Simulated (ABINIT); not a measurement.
# A GW run on BAs (F-43m) in ABINIT, with inputs changed, part 2 of 2

A base run on BAs (F-43m), then changed inputs.

ABINIT 10.8.3.22 (patched build); LDA and many-body steps on it, plane waves. Known limits of the many-body steps: not at the basis limit; exchange with frozen shells missing; no spin-orbit coupling; coarse k mesh.

So far. Step 2 (Screening, 4×4×4 mesh, 25 bands, screening to 108.8 eV): Local fields lower ε∞ by 9 %. On a Γ-centred mesh this coarse the value itself is usually too large, while a short band sum pulls it down. Step 3 (Base): The gap on the mesh goes from 1.35 eV to 2.24 eV, a correction of +0.89 eV.

## 6. Exchange cutoff

Level of this step: G0W0 on LDA, plane waves, norm-conserving pseudopotentials (ABINIT).

File run.abi:

```
acell 3*1.0 Angstrom
rprim 
  -0.000000000000 2.388500000000 2.388500000000
  2.388500000000 -0.000000000000 2.388500000000
  2.388500000000 2.388500000000 -0.000000000000
ntypat 2
znucl 5 33
natom 2
typat 1 2
xred 
  0.000000000000 0.000000000000 0.000000000000
  0.250000000000 0.250000000000 0.250000000000
pp_dirpath "pseudos"
pseudos "B.upf, As.upf"
ecut 34
ngkpt 4 4 4
nshiftk 1
shiftk 0 0 0
kptopt 1
chksymbreak 0
istwfk *1
occopt 1
irdwfk 1
optdriver 4
nband 25
gwcalctyp 0
ecutsigx 68
symsigma 1
nkptgw 2
kptgw 
  0.0000000000 0.0000000000 0.0000000000
  0.5000000000 0.5000000000 0.0000000000
bdgw 
  7 12
  8 11
ecuteps 4
irdscr 1
ppmodel 1
indata_prefix "in"
outdata_prefix "out"
tmpdata_prefix "tmp"
```

Run with:

```bash
abinit run.abi > log
```

Log:

```text
.Version 10.8.3.22 of ABINIT. v10.8.2 released Aug 2026.

 Symmetries : space group F-4 3 m (#216); Bravais cF (face-center cubic)
[... echo of the input left out ...]
== DATASET  1 ==================================================================
-   mpi_nproc: 1, omp_nthreads: -1 (-1 if OMP is not activated)

--- !DatasetInfo
iteration_state: {dtset: 1, }
dimensions: {natom: 2, nkpt: 8, mband: 25, nsppol: 1, nspinor: 1, nspden: 1, mpw: 1807, }
cutoff_energies: {ecut:  34.0, pawecutdg:  -1.0, }
electrons: {nelect:   1.80000000E+01, charge:   0.00000000E+00, occopt:   1.00000000E+00, tsmear:   1.00000000E-02, }

 SIGMA: Calculation of the GW corrections

 Based on a program developped by R.W. Godby, V. Olevano, G. Onida, and L. Reining.
 Incorporated in ABINIT by V. Olevano, G.-M. Rignanese, and M. Torrent.
.Using double precision arithmetic ; gwpc =  8

[... cell and pseudopotentials left out ...]
--------------------------------------------------------------------------------

 ==== K-mesh for the wavefunctions ====
 Number of points in the irreducible wedge :     8
[... list of points left out ...]
 Together with 24 symmetry operations and time-reversal symmetry
 yields    64 points in the full Brillouin Zone.

 ==== Q-mesh for screening function ====
 Number of points in the irreducible wedge :     8
[... list of points left out ...]
 Together with 24 symmetry operations and time-reversal symmetry
 yields    64 points in the full Brillouin Zone.

 vcoul_init : cutoff-mode = AUXILIARY_FUNCTION
 q-points for optical limit:   1
     1)      0.000010    0.000020    0.000030
 setmesh: FFT mesh size selected  =    45x   45x   45
          total number of points  =        91125

 Number of electrons calculated from density =   18.0000; Expected =   18.0000
[...]
number of omega for Sigma on real axis              0
 max omega for Sigma on real axis  [eV]           0.00
 zcut for avoiding poles [eV]                     0.10

 EPSILON^-1 parameters (SCR file):
 dimension of the eps^-1 matrix on file             65
 dimension of the eps^-1 matrix used                65
 number of plane-waves for wavefunctions          1807
 number of bands                                    25
 number of q-points in IBZ                           8
 number of frequencies                               2
 number of real frequencies                          1
 number of imag frequencies                          1

 matrix elements of self-energy operator (all in [eV])

 Perturbative Calculation

--- !SelfEnergy_ee
iteration_state: {dtset: 1, }
kpoint     : [   0.000,    0.000,    0.000, ]
spin       : 1
KS_gap     :    3.265
QP_gap     :    4.132
Delta_QP_KS:    0.867
data: !SigmaeeData |
     Band     E0 <VxcDFT>   SigX SigC(E0)      Z dSigC/dE  Sig(E)    E-E0       E
        7   6.440 -13.886 -15.794   1.963   0.809  -0.237 -13.842   0.044   6.484
        8   6.440 -13.886 -15.794   1.963   0.809  -0.237 -13.842   0.044   6.484
        9   6.440 -13.886 -15.794   1.963   0.809  -0.237 -13.842   0.044   6.484
[...]
--- !SelfEnergy_ee
iteration_state: {dtset: 1, }
kpoint     : [   0.500,    0.500,    0.000, ]
spin       : 1
KS_gap     :    5.421
QP_gap     :    6.673
Delta_QP_KS:    1.252
data: !SigmaeeData |
     Band     E0 <VxcDFT>   SigX SigC(E0)      Z dSigC/dE  Sig(E)    E-E0       E
[...]
10   7.792 -11.361  -6.629  -3.600   0.822  -0.217 -10.430   0.931   8.722
       11   7.889 -11.104  -6.505  -3.574   0.818  -0.222 -10.265   0.838   8.728

== END DATASET(S) ==============================================================
================================================================================

 -outvars: echo values of variables after computation  --------
           etotal      0.0000000000E+00
            nband          25
             nkpt           8
          spgroup         216
 [... the other variables as echoed above ...]

 Calculation completed.
```

It took 4 s on 1 MPI rank of Arm Neoverse V1, shared host; peak memory 0.22 GiB.

This step gave:

```yaml
g0w0_gap_on_the_points_computed: 2.238 eV
starting_gap_on_the_mesh: 1.352 eV
k_of_the_valence_top: 0, 0, 0
k_of_the_conduction_bottom: 0.5, 0.5, 0
z_at_the_valence_top: 0.809
z_at_the_conduction_bottom: 0.822
least_direct_g0w0_gap_on_the_computed_points: 4.132 eV
```

## 7. Broadening of the poles

Changes to run.abi since step 6:

```diff
@@ -26,3 +26,3 @@
 gwcalctyp 0
-ecutsigx 68
+ecutsigx 34
 symsigma 1
@@ -38,2 +38,3 @@
 ppmodel 1
+zcut 1.0 eV
 indata_prefix "in"
```

Run with:

```bash
abinit run.abi > log
```

Log:

```text
.Version 10.8.3.22 of ABINIT. v10.8.2 released Aug 2026.

 Symmetries : space group F-4 3 m (#216); Bravais cF (face-center cubic)
[... echo of the input left out ...]
== DATASET  1 ==================================================================
-   mpi_nproc: 1, omp_nthreads: -1 (-1 if OMP is not activated)

--- !DatasetInfo
iteration_state: {dtset: 1, }
dimensions: {natom: 2, nkpt: 8, mband: 25, nsppol: 1, nspinor: 1, nspden: 1, mpw: 1807, }
cutoff_energies: {ecut:  34.0, pawecutdg:  -1.0, }
[...]
Band     E0 <VxcDFT>   SigX SigC(E0)      Z dSigC/dE  Sig(E)    E-E0       E
[...]
10   7.792 -11.361  -6.620  -3.600   0.822  -0.217 -10.423   0.938   8.730
       11   7.889 -11.104  -6.492  -3.574   0.818  -0.222 -10.255   0.849   8.738

== END DATASET(S) ==============================================================
================================================================================

 -outvars: echo values of variables after computation  --------
           etotal      0.0000000000E+00
            nband          25
             nkpt           8
          spgroup         216
 [... the other variables as echoed above ...]

 Calculation completed.
```

Elapsed: 3.2 s, on 1 MPI rank; peak memory 0.13 GiB.

This step gave:

| Item | Value |
| --- | --- |
| G0W0 gap on the points computed | 2.241 eV |
| starting gap on the mesh | 1.352 eV |
| k of the valence top | 0, 0, 0 |
| k of the conduction bottom | 0.5, 0.5, 0 |
| least direct G0W0 gap on the computed points | 4.132 eV |

Against G0W0 in ABINIT (4×4×4 mesh, 25 bands, screening to 108.8 eV, Godby-Needs plasmon pole), the gap moves by +0.000 eV.

## 8. More bands than the file holds

Changes to run.abi since step 7:

```diff
@@ -24,3 +24,3 @@
 optdriver 4
-nband 25
+nband 75
 gwcalctyp 0
@@ -38,3 +38,2 @@
 ppmodel 1
-zcut 1.0 eV
 indata_prefix "in"
```

Run with:

```bash
abinit run.abi > log
```

Log:

```text
.Version 10.8.3.22 of ABINIT. v10.8.2 released Aug 2026.

 Symmetries : space group F-4 3 m (#216); Bravais cF (face-center cubic)
================================================================================
 Values of the parameters that define the memory need of the present run
     intxc =       0    ionmov =       0      iscf =       7    lmnmax =       6
     lnmax =       6     mgfft =      36  mpssoang =       3    mqgrid =    3001
     natom =       2  nloc_mem =       1    nspden =       1   nspinor =       1
    nsppol =       1      nsym =      24    n1xccc =    2501    ntypat =       2
    occopt =       1   xclevel =       1
-    mband =          75        mffmem =           1         mkmem =           8
       mpw =        1807          nfft =       46656          nkpt =           8
================================================================================
  Rough estimation (10% accuracy) of disk space for files :
================================================================================

--------------------------------------------------------------------------------
------------- Echo of variables that govern the present computation ------------
--------------------------------------------------------------------------------
 -outvars: echo values of preprocessed input variables --------
            acell      1.8897261259E+00  1.8897261259E+00  1.8897261259E+00 Bohr

             bdgw           7      12       8      11
      chksymbreak           0
             ecut      3.40000000E+01 Hartree
          ecuteps      4.00000000E+00 Hartree
         ecutsigx      3.40000000E+01 Hartree
          ecutwfn      3.40000000E+01 Hartree
-          fftalg         112
           irdscr           1
           irdwfk           1

[...]
cutoff_energies: {ecut:  34.0, pawecutdg:  -1.0, }
electrons: {nelect:   1.80000000E+01, charge:   0.00000000E+00, occopt:   1.00000000E+00, tsmear:   1.00000000E-02, }

 SIGMA: Calculation of the GW corrections

 Based on a program developped by R.W. Godby, V. Olevano, G. Onida, and L. Reining.
 Incorporated in ABINIT by V. Olevano, G.-M. Rignanese, and M. Torrent.
.Using double precision arithmetic ; gwpc =  8

 Real(R)+Recip(G) space primitive vectors, cartesian coordinates (Bohr,Bohr^-1):
 R(1)=  0.0000000  4.5136109  4.5136109  G(1)= -0.1107761  0.1107761  0.1107761
 R(2)=  4.5136109  0.0000000  4.5136109  G(2)=  0.1107761 -0.1107761  0.1107761
 R(3)=  4.5136109  4.5136109  0.0000000  G(3)=  0.1107761  0.1107761 -0.1107761
 Unit cell volume ucvol=  1.8390873E+02 bohr^3
 Angles (23,13,12)=  6.00000000E+01  6.00000000E+01  6.00000000E+01 degrees

--- Pseudopotential description ------------------------------------------------
- B Generated using ONCVPSP code by D. R. Hamann
-  5.00000   3.00000  180309                  znucl, zion, pspdat
12 -1012 1 -1 1498                            pspcod,pspxc,lmax,lloc,mmax
     nproj     2     2     0
  pspatm : epsatm=    3.19369156
         --- l  ekb(1:nproj) -->
[...]
pspatm: atomic psp has been read  and splines computed

- As Generated using ONCVPSP code by D. R. Hamann
- 33.00000  15.00000  180309                  znucl, zion, pspdat
12 -1012 2 -1 1326                            pspcod,pspxc,lmax,lloc,mmax
     nproj     2     2     2
  pspatm : epsatm=   28.05037194
         --- l  ekb(1:nproj) -->
[...]
1    5.798453    1.167469
             2   -9.901684   -4.018623
 pspatm: atomic psp has been read  and splines computed

   5.62393143E+02                                ecore*ucvol(ha*bohr**3)
--------------------------------------------------------------------------------

--- !ERROR
message: |
    Number of bands stored WFK file is less than required.
    WFK mband: 29, self-energy nband: 75

--- from the log ---
Number of bands stored WFK file is less than required.
    WFK mband: 29, self-energy nband: 75
```

Elapsed: 1.5 s, on 1 MPI rank; peak memory 0.05 GiB.

The run stopped with an error after 1.5 s.

The program's words: Number of bands stored WFK file is less than required. WFK mband: 29, self-energy nband: 75

The fault put into this input: more bands than the file holds.

## 9. Contour deformation on a plasmon-pole file

Changes to run.abi since step 8:

```diff
@@ -24,4 +24,4 @@
 optdriver 4
-nband 75
-gwcalctyp 0
+nband 25
+gwcalctyp 2
 ecutsigx 34
@@ -37,3 +37,2 @@
 irdscr 1
-ppmodel 1
 indata_prefix "in"
```

Run with:

```bash
abinit run.abi > log
```

Log:

```text
.Version 10.8.3.22 of ABINIT. v10.8.2 released Aug 2026.

 Symmetries : space group F-4 3 m (#216); Bravais cF (face-center cubic)
================================================================================
 Values of the parameters that define the memory need of the present run
     intxc =       0    ionmov =       0      iscf =       7    lmnmax =       6
     lnmax =       6     mgfft =      36  mpssoang =       3    mqgrid =    3001
     natom =       2  nloc_mem =       1    nspden =       1   nspinor =       1
    nsppol =       1      nsym =      24    n1xccc =    2501    ntypat =       2
    occopt =       1   xclevel =       1
-    mband =          25        mffmem =           1         mkmem =           8
       mpw =        1807          nfft =       46656          nkpt =           8
================================================================================
  Rough estimation (10% accuracy) of disk space for files :
================================================================================

--------------------------------------------------------------------------------
------------- Echo of variables that govern the present computation ------------
--------------------------------------------------------------------------------
 -outvars: echo values of preprocessed input variables --------
            acell      1.8897261259E+00  1.8897261259E+00  1.8897261259E+00 Bohr

             bdgw           7      12       8      11
      chksymbreak           0
             ecut      3.40000000E+01 Hartree
          ecuteps      4.00000000E+00 Hartree
         ecutsigx      3.40000000E+01 Hartree
          ecutwfn      3.40000000E+01 Hartree
-          fftalg         112
        gwcalctyp           2
           irdscr           1
[...]
1)      0.000010    0.000020    0.000030
 setmesh: FFT mesh size selected  =    36x   36x   36
          total number of points  =        46656

 Number of electrons calculated from density =   18.0000; Expected =   18.0000
 average of density, n =  0.097875
 r_s =    1.3461
 omega_plasma =   30.1780 [eV]

 === KS Band Gaps ===
  >>>> For spin  1
   Minimum direct gap =   3.2646 [eV], located at k-point      :   0.0000  0.0000  0.0000
   Fundamental gap    =   1.3515 [eV], Top of valence bands at :   0.0000  0.0000  0.0000
                                       Bottom of conduction at :   0.5000  0.5000  0.0000
 SIGMA fundamental parameters:
 CONTOUR DEFORMATION
 number of plane-waves for SigmaX                 1807
 number of plane-waves for SigmaC and W             65
 number of plane-waves for wavefunctions          1807
 number of bands                                    25
 number of independent spin polarizations            1
 number of spinorial components                      1
 number of k-points in IBZ                           8
 number of q-points in IBZ                           8
 number of symmetry operations                      24
 number of k-points in BZ                           64
 number of q-points in BZ                           64
 number of frequencies for dSigma/dE                 9
 frequency step for dSigma/dE [eV]                0.25
 number of omega for Sigma on real axis              0
 max omega for Sigma on real axis  [eV]           0.00
 zcut for avoiding poles [eV]                     0.10

 EPSILON^-1 parameters (SCR file):
 dimension of the eps^-1 matrix on file             65
 dimension of the eps^-1 matrix used                65
 number of plane-waves for wavefunctions          1807
 number of bands                                    25
 number of q-points in IBZ                           8
 number of frequencies                               2
 number of real frequencies                          1
 number of imag frequencies                          1

 matrix elements of self-energy operator (all in [eV])

 Perturbative Calculation

--- !ERROR
message: |
    Fatal error

--- from the log ---
Fatal error
```

Run time: 2.4 s. Hardware: 1 MPI rank; peak memory 0.13 GiB.

The run stopped with an error after 2.4 s.

The fault put into this input: contour deformation on a plasmon-pole file.

## 10. The runs together

Times are wall times on 1 MPI rank of Arm Neoverse V1, shared host, good to a factor of about two. A run's time includes the screening step that it read.

```csv
run,mesh,bands,screening cutoff (eV),DFT gap (eV),gap on the mesh (eV),direct (eV),ε∞ used,time
base,4×4×4,25,108.8,1.352,2.241,4.132,14.07,9.7 s
smaller part of the screening matrix,4×4×4,25,27.2,1.352,2.076,4.007,14.07,9.1 s
fewer bands in the self-energy,4×4×4,23,108.8,1.352,2.230,4.128,14.07,9.6 s
exchange cutoff,4×4×4,25,108.8,1.352,2.238,4.132,14.07,10 s
broadening of the poles,4×4×4,25,108.8,1.352,2.241,4.132,14.07,9.7 s
```

## 11. Summary of results

```
base                                 : 2.241 eV
smaller part of the screening matrix : 2.076 eV
fewer bands in the self-energy       : 2.230 eV
exchange cutoff                      : 2.238 eV
broadening of the poles              : 2.241 eV
known limits                         : not at the basis limit; exchange with frozen shells missing; no spin-orbit coupling; coarse k mesh
```

Smaller part of the screening matrix: −0.165 eV against base (keys changed: ecuteps). Fewer bands in the self-energy: −0.011 eV against base (keys changed: nband). Exchange cutoff: −0.003 eV against base (keys changed: ecutsigx). Broadening of the poles: no change against base (keys changed: zcut). Bands and cutoff are finite, so the gap is not at the basis limit. The miss can reach some tenths of an eV and take either sign; the mesh is an error of its own. In the G0W0 runs levels were corrected at 2 k points alone, so a gap called «on the mesh» is the least over those, and an edge elsewhere would be missed. The 4×4×4 mesh is coarse for this cell, which bears on the long-range parts of exchange and screening. The norm-conserving file of at least one element keeps a d shell over frozen s and p shells of the same row. Exchange with those shells is missing from the self-energy, an error of 0.3 to 0.9 eV in cases checked, whose sign depends on which edge lies on those atoms. The many-body steps are scalar-relativistic: spin-orbit coupling is not in them.

[Paths, hosts, dates, memory and timing lines, banners, echoed tables and standing remarks are left out of the program output.]

[Logs are printed without paths, hosts, clocks, repeated set-up lines and the standing remarks that a program may print on its own settings, such as how far it seeks lower states.]

[Runs of the session that timed out or met a known fault of the program may be left out.]

[Hosts, paths, dates, database ids (printed as entryN), source tags and the programs' standing remarks are cut or masked in the printed files.]

[G0W0 gaps are taken among the corrected bands and points alone; a level outside them can change the order at an edge.]

[Where the unnamed code stands beside ABINIT at settings called matched, ABINIT's density can come from a denser mesh and the files from another edition; pairs whose starting gaps differed by over 0.03 eV were left out, so agreement reads better than it is.]
